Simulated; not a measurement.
# Meshes and cutoff for the phonons of Cs (Im-3m, 1 atom in the cell)

Aim: how dense must the meshes and how high the cutoff be for the phonons of Cs (Im-3m, 1 atom in the cell)?

Method: DFT PBE, scalar-relativistic, plane waves, PAW.

Most raw output is cut from this account.

### 1. Set-up

The structure is cubic, space group Im-3m (No. 229). Conventional cell: a = 6.159 Å, b = 6.159 Å, c = 6.159 Å, α = 90.00°, β = 90.00°, γ = 90.00°.

### 2. Relaxing to small forces for the phonons

Phonons need a cell at rest on their own settings, so the relaxation is repeated with tight tolerances on forces and stress on the k mesh and occupations of the first response run.

input.yaml

```yaml
crystal:
  lattice:
    - [-3.0794321637, 3.0794321637, 3.0794321637]
    - [3.0794321637, -3.0794321637, 3.0794321637]
    - [3.0794321637, 3.0794321637, -3.0794321637]
  atoms:
    - { symbol: Cs, position: [0.0, 0.0, 0.0] }
kpoints:
  mp_grid: { grid: [12, 12, 12] }
hamiltonian:
  xc: pbe
scf:
  occupations: { method: methfessel_paxton, width: 0.15 }
output:
  forces: true
  stress: true
  eigenvalues: true
relax:
  adjacent_minimum: "off"
  f_tol: 0.001
  max_steps: 60
  cell: { stress_tol: 0.01 }
```

The run is started by

```bash
$ dft run input.yaml --threads 4 --pin off --max-ram 7168MiB --backend cpu --events-out ev --progress --plain --runs-dir out
```

It took 3.7 s on 4 threads of Arm Neoverse V1, shared host; peak memory 0.42 GiB; 12 s of CPU time.

Little changed from the start: no atom moved by 0.005 Å and no cell edge by 0.1 %.

This step gave:

```
pressure          : 0.004576 GPa
volume per atom   : 116.8 Å³
gap on the k-mesh : 0 eV
```

The forces vanish by symmetry and the pressure is 0.005 GPa, within the tolerances set. The cell now holds 116.81 Å³/atom.

### 3. Phonons on a q mesh

Stability and thermal properties need the whole zone. Linear response on a 4×4×4 q mesh gives force constants as far as a supercell of that size would.

input.yaml, the sections that differ from step 2:

```yaml
output:
  eigenvalues: true
phonons:
  method: dfpt
  qmesh: [4, 4, 4]
  temperatures: { t_max: 1000, t_step: 50 }
  qpath:
    path:
      - [[0.0, 0.0, 0.0], [0.5, -0.5, 0.5], [0.0, 0.0, 0.5], [0.0, 0.0, 0.0], [0.25, 0.25, 0.25], [0.5, -0.5, 0.5]]
      - [[0.25, 0.25, 0.25], [0.0, 0.0, 0.5]]
    npoints: 10
# crystal, kpoints, hamiltonian, scf: as in step 2
# relax: removed
```

Run time: 3.2 min. Hardware: 4 threads; peak memory 3.9 GiB; 11 min of CPU time.

Numbers from this step:

- sum-rule residual before enforcement: 1.09e-4 eV/Å²
- lowest frequency on the path: 0 cm⁻¹
- highest frequency on the path or at a solved wavevector: 35.3 cm⁻¹
- mean frequency: 22.3 cm⁻¹
- Debye temperature (second moment): 44 K
- logarithmic mean frequency: 20.2 cm⁻¹
- lowest mode on the q mesh (acoustic modes at Γ apart): 4.27 cm⁻¹
- zero-point energy per atom: 4.14 meV
- heat capacity at 300 K: 24.91 J/(mol atoms K)
- vibrational entropy at 300 K: 83.13 J/(mol atoms K)

Frequencies (cm⁻¹) solved at each irreducible wavevector; negative means imaginary. Frequencies by wavevector, by row:

| q in reciprocal lattice units | star | mode 1 | mode 2 | mode 3 |
| --- | --- | --- | --- | --- |
| 0 0 0 | 1 | 0 | 0 | 0 |
| 0 0 0.25 | 12 | 4.3 | 14.9 | 24 |
| 0 0 -0.5 | 6 | 5.7 | 21.3 | 35.3 |
| 0 0.25 0.25 | 24 | 12.8 | 24.4 | 32.1 |
| 0.25 0.25 0.25 | 2 | 26.2 | 26.2 | 26.2 |
| 0.25 0.25 -0.25 | 6 | 22.1 | 22.1 | 24.5 |
| 0.25 -0.5 -0.5 | 12 | 22.5 | 27.6 | 33.8 |
| -0.5 -0.5 -0.5 | 1 | 32.7 | 32.7 | 32.7 |

Interpolated from a 4×4×4 q mesh. Phonon branches along the path, in cm⁻¹:

| point | branch 1 | branch 2 | branch 3 |
| --- | --- | --- | --- |
| Γ | 0 | 0 | 0 |
| halfway | 22 | 22 | 24 |
| H | 33 | 33 | 33 |
| halfway | 22 | 28 | 34 |
| N | 6 | 21 | 35 |
| halfway | 4 | 15 | 24 |
| Γ | 0 | 0 | 0 |
| halfway | 14 | 14 | 28 |
| P | 26 | 26 | 26 |
| halfway | 17 | 31 | 31 |
| H | 33 | 33 | 33 |
| jump to P | 26 | 26 | 26 |
| halfway | 15 | 24 | 33 |
| N | 6 | 21 | 35 |

Symmetry leaves 8 wavevectors to solve. The lowest mode among them, the acoustic zeros apart, lies at q = (0, 0, 0.25) and is real, 4.3 cm⁻¹.

### 4. Another q mesh, q mesh 2×2×2

The q mesh is changed to 2×2×2, to see how far the force constants must reach.

Edit input.yaml of step 3 so:

```diff
@@ -17,3 +17,3 @@
   method: dfpt
-  qmesh: [4, 4, 4]
+  qmesh: [2, 2, 2]
   temperatures: { t_max: 1000, t_step: 50 }
```

Elapsed: 30 s, on 4 threads; peak memory 1.4 GiB; 1.7 min of CPU time.

This step gave:

* mean frequency: 22.2 cm⁻¹
* lowest mode on the q mesh (acoustic modes at Γ apart): 5.73 cm⁻¹
* vibrational entropy at 300 K: 83.14 J/(mol atoms K)

Frequencies (cm⁻¹) solved at each irreducible wavevector; negative means imaginary. Frequencies by wavevector, by row:

| q in reciprocal lattice units | star | mode 1 | mode 2 | mode 3 |
| --- | --- | --- | --- | --- |
| 0 0 0 | 1 | 0 | 0 | 0 |
| 0 0 -0.5 | 6 | 5.7 | 21.3 | 35.3 |
| -0.5 -0.5 -0.5 | 1 | 32.7 | 32.7 | 32.7 |

Interpolated from a 2×2×2 q mesh. The phonon branches at the labelled points (cm⁻¹):

| point | branch 1 | branch 2 | branch 3 |
| --- | --- | --- | --- |
| Γ | 0 | 0 | 0 |
| halfway | 22 | 22 | 26 |
| H | 33 | 33 | 33 |
| halfway | 24 | 28 | 34 |
| N | 6 | 21 | 35 |
| halfway | 4 | 15 | 25 |
| Γ | 0 | 0 | 0 |
| halfway | 13 | 13 | 28 |
| P | 24 | 24 | 24 |
| halfway | 18 | 31 | 31 |
| H | 33 | 33 | 33 |
| jump to P | 24 | 24 | 24 |
| halfway | 14 | 23 | 32 |
| N | 6 | 21 | 35 |

The mean frequency is 22.2 cm⁻¹, -0.1 cm⁻¹ against the base run.

On this path the spectrum ends at 35.3 cm⁻¹ (at N). No branch goes imaginary on this path.

### 5. Another q mesh, q mesh 3×3×3

The q mesh is changed to 3×3×3, to see how far the force constants must reach.

Edit input.yaml of step 4 so:

```diff
@@ -17,3 +17,3 @@
   method: dfpt
-  qmesh: [2, 2, 2]
+  qmesh: [3, 3, 3]
   temperatures: { t_max: 1000, t_step: 50 }
```

Run time: 83 s. Hardware: 4 threads; peak memory 2.3 GiB.

Frequencies (cm⁻¹) solved at each irreducible wavevector; negative means imaginary. Frequencies by wavevector, by row:

| q in reciprocal lattice units | star | mode 1 | mode 2 | mode 3 |
| --- | --- | --- | --- | --- |
| 0 0 0 | 1 | 0 | 0 | 0 |
| 0 0 0.3333 | 12 | 5.1 | 18.3 | 30.1 |
| 0 0.3333 0.3333 | 8 | 14.2 | 30.4 | 30.4 |
| 0.3333 0.3333 -0.3333 | 6 | 27.7 | 27.7 | 28.8 |

The mean frequency is 22.2 cm⁻¹, -0.1 cm⁻¹ against the base run.

### 6. Another q mesh, q mesh 6×6×6

The q mesh is changed to 6×6×6, to see how far the force constants must reach.

Edit input.yaml of step 5 so:

```diff
@@ -17,3 +17,3 @@
   method: dfpt
-  qmesh: [3, 3, 3]
+  qmesh: [6, 6, 6]
   temperatures: { t_max: 1000, t_step: 50 }
```

It took 9.1 min on 4 threads; peak memory 3.9 GiB.

The mean frequency is 22.3 cm⁻¹, +0.0 cm⁻¹ against the base run.

### 7. Side by side

Times are for 4 threads of Arm Neoverse V1, shared host. The series side by side:

| no. | q mesh | k-mesh | mean frequency (cm⁻¹) | zero-point energy per atom (meV) | lowest frequency on the path (cm⁻¹) | time | memory (GiB) |
| --- | --- | --- | --- | --- | --- | --- | --- |
| 1 | 2×2×2 | 12×12×12 | 22.2 | 4.14 | 0 | 30 s | 1.4 |
| 2 | 3×3×3 | 12×12×12 | 22.2 | 4.14 | 0 | 83 s | 2.3 |
| 3 | 6×6×6 | 12×12×12 | 22.3 | 4.14 | 0 | 9.1 min | 3.9 |

The runs together. The phonon density of states by wavenumber; read off at these points; values in 1/cm⁻¹/cell:

| wavenumber (cm⁻¹) | 2×2×2, 12×12×12 | 3×3×3, 12×12×12 | 6×6×6, 12×12×12 |
| --- | --- | --- | --- |
| 0.5 | 5.3e-4 | 0.00101 | 4.6e-4 |
| 1.5 | 0.00157 | 0.00161 | 0.00114 |
| 2.5 | 0.00291 | 0.00383 | 0.0029 |
| 3.5 | 0.00599 | 0.00741 | 0.00656 |
| 4.5 | 0.0117 | 0.0140 | 0.0142 |
| 5.5 | 0.0243 | 0.0246 | 0.0271 |
| 6.5 | 0.0436 | 0.0391 | 0.0446 |
| 7.5 | 0.0585 | 0.0534 | 0.0521 |
| 8.5 | 0.0615 | 0.0592 | 0.0585 |
| 9.5 | 0.0668 | 0.0655 | 0.0672 |
| 10.5 | 0.0754 | 0.0745 | 0.0756 |
| 11.5 | 0.0868 | 0.0852 | 0.0844 |
| 12.5 | 0.0955 | 0.0947 | 0.0954 |
| 13.5 | 0.108 | 0.110 | 0.108 |
| 14.5 | 0.101 | 0.105 | 0.101 |
| 15.5 | 0.0827 | 0.0878 | 0.0867 |
| 16.5 | 0.0807 | 0.0824 | 0.0804 |
| 17.5 | 0.0805 | 0.0806 | 0.0808 |
| 18.5 | 0.0824 | 0.0836 | 0.0829 |
| 19.5 | 0.0891 | 0.0904 | 0.0864 |
| 20.5 | 0.104 | 0.103 | 0.0970 |
| 21.5 | 0.133 | 0.126 | 0.118 |
| 22.5 | 0.129 | 0.122 | 0.120 |
| 23.5 | 0.117 | 0.115 | 0.118 |
| 24.5 | 0.108 | 0.113 | 0.115 |
| 25.5 | 0.0960 | 0.107 | 0.112 |
| 26.5 | 0.0918 | 0.101 | 0.102 |
| 27.5 | 0.0922 | 0.0978 | 0.0974 |
| 28.5 | 0.0905 | 0.0939 | 0.0964 |
| 29.5 | 0.0991 | 0.100 | 0.0999 |
| 30.5 | 0.127 | 0.113 | 0.116 |
| 31.5 | 0.178 | 0.170 | 0.170 |
| 32.5 | 0.242 | 0.253 | 0.262 |
| 33.5 | 0.158 | 0.143 | 0.143 |
| 34.5 | 0.0729 | 0.0731 | 0.0736 |
| 35.5 | 0.00271 | 0.00538 | 0.00445 |

The runs together, line C_V. Table of C_V by temperature; values in J/mol-atom/K:

| temperature (K) | 2×2×2, 12×12×12 | 3×3×3, 12×12×12 | 6×6×6, 12×12×12 |
| --- | --- | --- | --- |
| 0 | 0 | 0 | 0 |
| 50 | 24.0 | 24.0 | 24.0 |
| 100 | 24.7 | 24.7 | 24.7 |
| 150 | 24.8 | 24.8 | 24.8 |
| 200 | 24.9 | 24.9 | 24.9 |
| 250 | 24.9 | 24.9 | 24.9 |
| 300 | 24.9 | 24.9 | 24.9 |
| 350 | 24.9 | 24.9 | 24.9 |
| 400 | 24.9 | 24.9 | 24.9 |
| 450 | 24.9 | 24.9 | 24.9 |
| 500 | 24.9 | 24.9 | 24.9 |
| 550 | 24.9 | 24.9 | 24.9 |
| 600 | 24.9 | 24.9 | 24.9 |
| 650 | 24.9 | 24.9 | 24.9 |
| 700 | 24.9 | 24.9 | 24.9 |
| 750 | 24.9 | 24.9 | 24.9 |
| 800 | 24.9 | 24.9 | 24.9 |
| 850 | 24.9 | 24.9 | 24.9 |
| 900 | 24.9 | 24.9 | 24.9 |
| 950 | 24.9 | 24.9 | 24.9 |
| 1000 | 24.9 | 24.9 | 24.9 |

### 8. Another k mesh, k-mesh 4×4×4, q mesh 2×2×2

The k mesh is changed to 4×4×4 on a small fixed q mesh, to find the coarsest that serves.

Edit input.yaml of step 6 so:

```diff
@@ -8,3 +8,3 @@
 kpoints:
-  mp_grid: { grid: [12, 12, 12] }
+  mp_grid: { grid: [4, 4, 4] }
 hamiltonian:
@@ -17,3 +17,3 @@
   method: dfpt
-  qmesh: [6, 6, 6]
+  qmesh: [2, 2, 2]
   temperatures: { t_max: 1000, t_step: 50 }
```

Wall time 5.2 s (4 threads); peak memory 0.53 GiB; 11 s of CPU time.

The run finished; it serves as a test, and its numbers are not taken as the result.

### 9. Another k mesh, k-mesh 6×6×6, q mesh 2×2×2

The k mesh is changed to 6×6×6 on a small fixed q mesh, to find the coarsest that serves.

Edit input.yaml of step 8 so:

```diff
@@ -8,3 +8,3 @@
 kpoints:
-  mp_grid: { grid: [4, 4, 4] }
+  mp_grid: { grid: [6, 6, 6] }
 hamiltonian:
```

Elapsed: 8.6 s, on 4 threads; peak memory 0.58 GiB; 21 s of CPU time.

The run finished; it serves as a test, and its numbers are not taken as the result.

### 10. Another k mesh, k-mesh 8×8×8, q mesh 2×2×2

The k mesh is changed to 8×8×8 on a small fixed q mesh, to find the coarsest that serves.

Edit input.yaml of step 9 so:

```diff
@@ -8,3 +8,3 @@
 kpoints:
-  mp_grid: { grid: [6, 6, 6] }
+  mp_grid: { grid: [8, 8, 8] }
 hamiltonian:
```

Run time: 12 s. Hardware: 4 threads; peak memory 0.74 GiB.

Against step 4 (now k-mesh 8×8×8), the lowest mode on the q mesh (acoustic modes at Γ apart) goes from 5.73 cm⁻¹ to 5.29 cm⁻¹.

### 11. Another k mesh, q mesh 2×2×2

The k mesh is changed to 12×12×12 on a small fixed q mesh, to find the coarsest that serves.

Edit input.yaml of step 10 so:

```diff
@@ -8,3 +8,3 @@
 kpoints:
-  mp_grid: { grid: [8, 8, 8] }
+  mp_grid: { grid: [12, 12, 12] }
 hamiltonian:
```

Wall time 30 s (4 threads); peak memory 1.4 GiB; 1.7 min of CPU time.

### 12. Another k mesh, k-mesh 18×18×18, q mesh 2×2×2

The k mesh is changed to 18×18×18 on a small fixed q mesh, to find the coarsest that serves.

Edit input.yaml of step 11 so:

```diff
@@ -8,3 +8,3 @@
 kpoints:
-  mp_grid: { grid: [12, 12, 12] }
+  mp_grid: { grid: [18, 18, 18] }
 hamiltonian:
```

Elapsed: 89 s, on 4 threads; peak memory 3.6 GiB; 5.2 min of CPU time.

Frequencies (cm⁻¹) solved at each irreducible wavevector; negative means imaginary. Frequencies by wavevector, by row:

| q in reciprocal lattice units | star | mode 1 | mode 2 | mode 3 |
| --- | --- | --- | --- | --- |
| 0 0 0 | 1 | 0 | 0 | 0 |
| 0 0 -0.5 | 6 | 6 | 21.3 | 35.4 |
| -0.5 -0.5 -0.5 | 1 | 32.8 | 32.8 | 32.8 |

Against step 4 (now k-mesh 18×18×18), the highest frequency on the path or at a solved wavevector goes from 35.3 to 35.4 cm⁻¹ and the lowest mode on the q mesh (acoustic modes at Γ apart) goes from 5.73 cm⁻¹ to 5.97 cm⁻¹. The highest frequency on the path or at a solved wavevector moves by under 1 % between these two settings.

### 13. Side by side

Times are for 4 threads of Arm Neoverse V1, shared host. The runs compared:

| no. | k-mesh | lowest mode on the q mesh (acoustic modes at Γ apart) (cm⁻¹) | highest frequency on the path or at a solved wavevector (cm⁻¹) | time | memory (GiB) |
| --- | --- | --- | --- | --- | --- |
| 1 | 8×8×8 | 5.29 | 35.13 | 12 s | 0.74 |
| 2 | 12×12×12 | 5.73 | 35.3 | 30 s | 1.4 |
| 3 | 18×18×18 | 5.97 | 35.4 | 89 s | 3.6 |

The runs together. Table of phonon density of states by wavenumber; read off at these points; values in 1/cm⁻¹/cell:

| wavenumber (cm⁻¹) | 8×8×8 | 12×12×12 | 18×18×18 |
| --- | --- | --- | --- |
| 0.5 | 6.6e-4 | 5.3e-4 | 4.7e-4 |
| 1.5 | 0.00161 | 0.00157 | 0.00154 |
| 2.5 | 0.00322 | 0.00291 | 0.00276 |
| 3.5 | 0.00671 | 0.00599 | 0.00565 |
| 4.5 | 0.0135 | 0.0117 | 0.0109 |
| 5.5 | 0.0291 | 0.0243 | 0.0221 |
| 6.5 | 0.0481 | 0.0436 | 0.0406 |
| 7.5 | 0.0593 | 0.0585 | 0.0575 |
| 8.5 | 0.0617 | 0.0615 | 0.0617 |
| 9.5 | 0.0679 | 0.0668 | 0.0664 |
| 10.5 | 0.0774 | 0.0754 | 0.0746 |
| 11.5 | 0.0884 | 0.0868 | 0.0861 |
| 12.5 | 0.0976 | 0.0955 | 0.0948 |
| 13.5 | 0.109 | 0.108 | 0.107 |
| 14.5 | 0.0946 | 0.101 | 0.104 |
| 15.5 | 0.0811 | 0.0827 | 0.0842 |
| 16.5 | 0.0801 | 0.0807 | 0.0811 |
| 17.5 | 0.0801 | 0.0805 | 0.0809 |
| 18.5 | 0.0831 | 0.0824 | 0.0823 |
| 19.5 | 0.0909 | 0.0891 | 0.0885 |
| 20.5 | 0.108 | 0.104 | 0.103 |
| 21.5 | 0.135 | 0.133 | 0.132 |
| 22.5 | 0.127 | 0.129 | 0.130 |
| 23.5 | 0.116 | 0.117 | 0.117 |
| 24.5 | 0.104 | 0.108 | 0.109 |
| 25.5 | 0.0943 | 0.0960 | 0.0967 |
| 26.5 | 0.0922 | 0.0918 | 0.0922 |
| 27.5 | 0.0906 | 0.0922 | 0.0923 |
| 28.5 | 0.0910 | 0.0905 | 0.0902 |
| 29.5 | 0.103 | 0.0991 | 0.0977 |
| 30.5 | 0.135 | 0.127 | 0.124 |
| 31.5 | 0.183 | 0.178 | 0.175 |
| 32.5 | 0.243 | 0.242 | 0.240 |
| 33.5 | 0.144 | 0.158 | 0.165 |
| 34.5 | 0.0606 | 0.0729 | 0.0780 |
| 35.5 | 3.7e-4 | 0.00271 | 0.00481 |

The runs together, line C_V. Table of C_V, 8×8×8 = 12×12×12 = 18×18×18 by temperature:

| temperature (K) | C_V, 8×8×8 = 12×12×12 = 18×18×18 (J/mol-atom/K) |
| --- | --- |
| 0 | 0 |
| 50 | 24.0 |
| 100 | 24.7 |
| 150 | 24.8 |
| 200 | 24.9 |
| 250 | 24.9 |
| 300 | 24.9 |
| 350 | 24.9 |
| 400 | 24.9 |
| 450 | 24.9 |
| 500 | 24.9 |
| 550 | 24.9 |
| 600 | 24.9 |
| 650 | 24.9 |
| 700 | 24.9 |
| 750 | 24.9 |
| 800 | 24.9 |
| 850 | 24.9 |
| 900 | 24.9 |
| 950 | 24.9 |
| 1000 | 24.9 |

### 14. Another cutoff, cutoff 170 eV, q mesh 2×2×2

The cutoff is set to 170 eV on a small fixed q mesh.

Edit input.yaml of step 12 so:

```diff
@@ -8,3 +8,3 @@
 kpoints:
-  mp_grid: { grid: [18, 18, 18] }
+  mp_grid: { grid: [12, 12, 12] }
 hamiltonian:
@@ -24 +24,3 @@
     npoints: 10
+basis:
+  ecutwfc: 170
```

The job ended after 10 s (4 threads; peak memory 0.66 GiB).

The run finished; it serves as a test, and its numbers are not taken as the result.

### 15. Another cutoff, cutoff 230 eV, q mesh 2×2×2

The cutoff is set to 230 eV on a small fixed q mesh.

Edit input.yaml of step 14 so:

```diff
@@ -25,2 +25,2 @@
 basis:
-  ecutwfc: 170
+  ecutwfc: 230
```

Wall time 14 s (4 threads); peak memory 0.76 GiB; 52 s of CPU time.

The run finished; it serves as a test, and its numbers are not taken as the result.

### 16. Another cutoff, cutoff 290 eV, q mesh 2×2×2

The cutoff is set to 290 eV on a small fixed q mesh.

Edit input.yaml of step 15 so:

```diff
@@ -25,2 +25,2 @@
 basis:
-  ecutwfc: 230
+  ecutwfc: 290
```

It took 20 s on 4 threads; peak memory 0.95 GiB.

The run finished; it serves as a test, and its numbers are not taken as the result.

### 17. Another cutoff, cutoff 360 eV, q mesh 2×2×2

The cutoff is set to 360 eV on a small fixed q mesh.

Edit input.yaml of step 16 so:

```diff
@@ -25,2 +25,2 @@
 basis:
-  ecutwfc: 290
+  ecutwfc: 360
```

Run time: 30 s. Hardware: 4 threads; peak memory 1.2 GiB; 1.7 min of CPU time.

Frequencies (cm⁻¹) solved at each irreducible wavevector; negative means imaginary. Frequencies by wavevector, by row:

| q in reciprocal lattice units | star | mode 1 | mode 2 | mode 3 |
| --- | --- | --- | --- | --- |
| 0 0 0 | 1 | 0 | 0 | 0 |
| 0 0 -0.5 | 6 | 5.7 | 21.3 | 35.3 |
| -0.5 -0.5 -0.5 | 1 | 32.7 | 32.7 | 32.7 |

Against step 4 (now cutoff 360 eV), the highest frequency on the path or at a solved wavevector stays at 35.3 cm⁻¹.

### 18. Another cutoff, cutoff 550 eV, q mesh 2×2×2

The cutoff is set to 550 eV on a small fixed q mesh.

Edit input.yaml of step 17 so:

```diff
@@ -25,2 +25,2 @@
 basis:
-  ecutwfc: 360
+  ecutwfc: 550
```

It took 62 s on 4 threads; peak memory 2 GiB; 3.3 min of CPU time.

Frequencies (cm⁻¹) solved at each irreducible wavevector; negative means imaginary. Frequencies by wavevector, by row:

| q in reciprocal lattice units | star | mode 1 | mode 2 | mode 3 |
| --- | --- | --- | --- | --- |
| 0 0 0 | 1 | 0 | 0 | 0 |
| 0 0 -0.5 | 6 | 5.7 | 21.3 | 35.3 |
| -0.5 -0.5 -0.5 | 1 | 32.7 | 32.7 | 32.7 |

Against step 4 (now cutoff 550 eV), the highest frequency on the path or at a solved wavevector stays at 35.3 cm⁻¹. The highest frequency on the path or at a solved wavevector moves by under 1 % between these two settings.

### 19. Results

- mean frequency, q mesh 2×2×2: 22.2 cm⁻¹
- mean frequency, q mesh 3×3×3: 22.2 cm⁻¹
- mean frequency, q mesh 6×6×6: 22.3 cm⁻¹
- lowest mode on the q mesh (acoustic modes at Γ apart), k-mesh 4×4×4: -5.2 cm⁻¹
- lowest mode on the q mesh (acoustic modes at Γ apart), k-mesh 6×6×6: 3.6 cm⁻¹
- lowest mode on the q mesh (acoustic modes at Γ apart), k-mesh 8×8×8: 5.3 cm⁻¹
- lowest mode on the q mesh (acoustic modes at Γ apart), k-mesh 12×12×12: 5.7 cm⁻¹
- lowest mode on the q mesh (acoustic modes at Γ apart), k-mesh 18×18×18: 6.0 cm⁻¹
- lowest mode on the q mesh (acoustic modes at Γ apart), cutoff 170 eV: 6.0 cm⁻¹
- lowest mode on the q mesh (acoustic modes at Γ apart), cutoff 230 eV: 6.1 cm⁻¹
- lowest mode on the q mesh (acoustic modes at Γ apart), cutoff 290 eV: 5.6 cm⁻¹
- lowest mode on the q mesh (acoustic modes at Γ apart), cutoff 360 eV: 5.7 cm⁻¹
- lowest mode on the q mesh (acoustic modes at Γ apart), cutoff 550 eV: 5.7 cm⁻¹

In words: Over the whole q mesh series, coarse runs included, the mean frequency runs from 22.2 to 22.3 cm⁻¹; from 2×2×2 on it stays within 0.1 cm⁻¹ of the finest run (6×6×6), against a tolerance of 1.0. Over the whole k mesh series, coarse runs included, the lowest mode on the q mesh (acoustic modes at Γ apart) runs from -5.2 to 6.0 cm⁻¹; from 8×8×8 on all solved modes stay within 0.7 cm⁻¹ of the finest run (18×18×18), against a tolerance of 1.0. Over the whole cutoff series, coarse runs included, the lowest mode on the q mesh (acoustic modes at Γ apart) runs from 5.6 to 6.1 cm⁻¹; from 170 eV on all solved modes stay within 0.6 cm⁻¹ of the finest run (550 eV), against a tolerance of 1.0. All runs share the cell relaxed at the base settings, which is not exactly at rest under another k mesh or cutoff. With no gap, or one that is small against the smearing, the frequencies hang on the k mesh and the smearing, most of all near Kohn anomalies. Spin-orbit coupling is left out, which can matter for the heavy elements here. These are harmonic frequencies at zero temperature: anharmonic shifts, linewidths and thermal expansion are left out.

[Logs are printed without paths, hosts, clocks, repeated set-up lines and the standing remarks that a program may print on its own settings, such as how far it seeks lower states.]

[Hosts, paths, dates, database ids (printed as entryN), source tags and the programs' standing remarks are cut or masked in the printed files.]
